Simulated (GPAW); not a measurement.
## EuS: one coupling from two orders, and a test

Aim: get Heisenberg couplings of EuS from the energies of collinear orders, with pencil and paper, and test them on an order left out of the fit.

Main program and level: GPAW 26.7.0; PBE with U = 6 eV on Eu f; plane waves with GPAW's PAW setups, scalar-relativistic.

The database entry behind the starting cell differs from later determinations by our own check (0.1 to 0.3 % short, probably kX units), so it need not match the best structure at ambient conditions.

## (1) Set-up

It takes space group Fm-3m (No. 225, cubic). Conventional cell: a = 5.957 Å, b = 5.957 Å, c = 5.957 Å, α = 90.00°, β = 90.00°, γ = 90.00°. Nearest to Eu lie 6 S at 2.98 Å. Nearest to S lie 6 Eu at 2.98 Å. Farther neighbours and most contacts between anions are not listed.

Structure file:

```cif
data_structure
_symmetry_space_group_name_H-M 'Fm-3m'
_symmetry_Int_Tables_number 225
_cell_length_a 5.9570
_cell_length_b 5.9570
_cell_length_c 5.9570
_cell_angle_alpha 90.000
_cell_angle_beta 90.000
_cell_angle_gamma 90.000
_cell_volume 211.39
loop_
_atom_site_label
_atom_site_type_symbol
_atom_site_symmetry_multiplicity
_atom_site_Wyckoff_symbol
_atom_site_fract_x
_atom_site_fract_y
_atom_site_fract_z
_atom_site_occupancy
Eu1 Eu 4 a 0.00000 0.00000 0.00000 1
S1 S 4 b 0.50000 0.00000 0.00000 1
```

## (2) The parallel order

All energies count from this run. A Hubbard U of customary size acts on the open shell; it was not fitted to this crystal.

order1.py reads:

```python
import json
import numpy as np
from ase import Atoms
from ase.parallel import paropen, parprint
from gpaw import GPAW

atoms = Atoms(['Eu', 'S'],
    cell=[[0.0, 2.9785, 2.9785],
         [2.9785, 0.0, 2.9785],
         [2.9785, 2.9785, 0.0]],
    scaled_positions=[[0.0, 0.0, 0.0],
         [0.5, 0.5, 0.5]],
    pbc=True,
    magmoms=[7.0, 0.0])
atoms.calc = GPAW(mode={'name': 'pw', 'ecut': 700},
    xc='PBE',
    kpts={'size': (8, 8, 8), 'gamma': True},
    occupations={'name': 'fermi-dirac', 'width': 0.05},
    convergence={'density': 1e-05, 'energy': 1e-05},
    maxiter=200,
    setups={'Eu': ':f,6.0'},
    symmetry={'tolerance': 1e-4},
    txt='order1.txt')
e = atoms.get_potential_energy(force_consistent=True)
res = {'free_energy': e, 'energy_sigma0': atoms.get_potential_energy(), 'fermi_energy': atoms.calc.get_fermi_level()}
res['moments'] = atoms.get_magnetic_moments().tolist()
res['total'] = atoms.get_magnetic_moment()
parprint('site moments (muB):', np.round(res['moments'], 3))
parprint(f"total moment: {res['total']:.3f} muB")
parprint(f'free energy: {e:.6f} eV')
atoms.calc.write('order1.gpw')
with paropen('results.json', 'w') as f:
    json.dump(res, f)
```

The run is started by

```sh
$ OMP_NUM_THREADS=1 mpirun -n 4 gpaw python order1.py > order1.log
```

The log of the run:

```text
site moments (muB): [ 6.784 -0.05 ]
total moment: 7.000 muB
free energy: -18.231680 eV

--- order1.txt ---
Input parameters:
  mode=PW(ecut=700),
  convergence={'density': 1e-05, 'energy': 1e-05},
  kpts=MonkhorstPack(size=(8, 8, 8), gamma=True),
  maxiter=200,
  occupations=Occupations(name='fermi-dirac', width=0.05),
  setups={'Eu': ':f,6.0'},
  symmetry=Symmetry(tolerance=0.0001),
  xc=XC(name='PBE')

[...]
|         17 |         9.385 |     0.000 |        17.114 |     0.000 |
|         18 |         9.385 |     0.000 |        17.226 |     0.000 |
|        ... |               |           |               |           |
|         21 |        15.530 |     0.000 |        18.690 |     0.000 |

Gap: 0.580 eV
Transition (v -> c):
  (s=0, k=0, n=14, [0.00, 0.00, 0.00]) -> (s=0, k=24, n=15, [0.50, 0.50, 0.00])
Direct/indirect transitions are different
Direct gap: 0.861 eV
Transition at: (s=0, k=24, n=14, [0.50, 0.50, 0.00])

[key lines of the parts left out:]
Free energy:     -18.231680
Converged in 10 steps
dipole moment: (-32.646468, -32.646468, -32.646468)  # |e|*Ang
Fermi level: 7.162
```

It took 18 s on 4 MPI ranks of Arm Neoverse V2, shared host; peak memory 0.88 GiB.

Spin moment in the augmentation sphere by atom:

| atom | spin moment in the augmentation sphere (μB) |
| --- | --- |
| Eu1 | 6.78 |
| S2 | -0.05 |

Read from the output:

| Quantity | Value |
| --- | --- |
| magnetization | 7 μB |
| final state | ferromagnetic |

After 10 cycles the largest moment stands at 6.78 μB.

## (3) The orders used for the fit

The other orders were run with the same settings, on meshes that hold the same points. Free energies (smearing 0.05 eV, its entropy term included) are divided by the number of Eu atoms; q is in fractions of the reciprocal vectors of the first run's cell.

| order | atoms | mesh | free energy (eV) | eV per Eu | largest moment (μB) |
| --- | --- | --- | --- | --- | --- |
| F + | 2 | 8×8×8 | -18.2317 | -18.2317 | 6.78 |
| AF q=(0,1/2,1/2) +- | 4 | 8×4×8 | -36.4520 | -18.2260 | 6.78 |

## (4) Counting neighbours

With E = −Σ J e_i·e_j over ordered pairs of unit vectors, turning a neighbour from parallel to opposed costs 2J a Eu atom. So an order lies 2 Σ n J over the parallel one, n being the opposed neighbours in each shell.

| shell | distance (Å) | neighbours | opposed in AF q=(0,1/2,1/2) +- | opposed in AF q=(0,0,1/2) +- |
| --- | --- | --- | --- | --- |
| J1 | 4.21 | 12 | 8 | 6 |
| J2 | 5.96 | 6 | 0 | 6 |

Only J1 is kept.

## (5) Solving

```
2 × 8 × J1 = +5.70 meV    (AF q=(0,1/2,1/2) +-)
J1 = +0.36 meV
```

## (6) The test

The couplings now give the orders that were left out:

```
2 × 6 × (+0.36) = +4.32 meV    (AF q=(0,0,1/2) +-)
```

The runs themselves:

| order | atoms | mesh | free energy (eV) | eV per Eu | largest moment (μB) | over the parallel order (meV) | foretold (meV) |
| --- | --- | --- | --- | --- | --- | --- | --- |
| AF q=(0,0,1/2) +- | 4 | 8×8×4 | -36.4575 | -18.2288 | 6.79 | +2.91 | +4.32 |

## (7) One more shell

The miss asks for the next shell, which takes one more order into the fit and leaves none for a test.

```
2 × 8 × J1 = +5.70 meV    (AF q=(0,1/2,1/2) +-)
2 × 6 × J1 + 2 × 6 × J2 = +2.91 meV    (AF q=(0,0,1/2) +-)
J1 = +0.36 meV
J2 = -0.11 meV
```

## (8) Results

```
J1 (Eu–Eu at 4.21 Å)                : 0.36 meV
largest miss on the orders left out : 1.4 meV
J1 with 2 shells                    : 0.36 meV
J2 with 2 shells                    : -0.11 meV
```

What this shows: The model misses the order left out by 1.4 meV, 25 % of the span of the orders, so it fails: these couplings alone don't describe the crystal. With the next shell added the couplings are J1 = +0.36 and J2 = -0.11 meV, untested. The first dropped shell that the test feels is J2 at 5.96 Å. The site moments spread by 0.067 % over the orders. The couplings are effective ones: further shells with opposed neighbours are folded into them or show in the miss. No mean-field temperature is given: it needs a model that holds, an unfrustrated order and couplings in all three dimensions. The f shell is half filled, so the spin-only picture is fair.

[Logs and program files are shortened in this print: banners, set-up blocks, solver, clock and traceback lines can be left out without a mark of their own.]

[Logs are printed without paths, hosts, clocks, repeated set-up lines and the standing remarks that a program may print on its own settings, such as how far it seeks lower states.]

[Hosts, paths, dates, database ids (printed as entryN), source tags and the programs' standing remarks are cut or masked in the printed files.]

[Where a cell is said to come from a database of computed structures, the database is the Materials Project.]
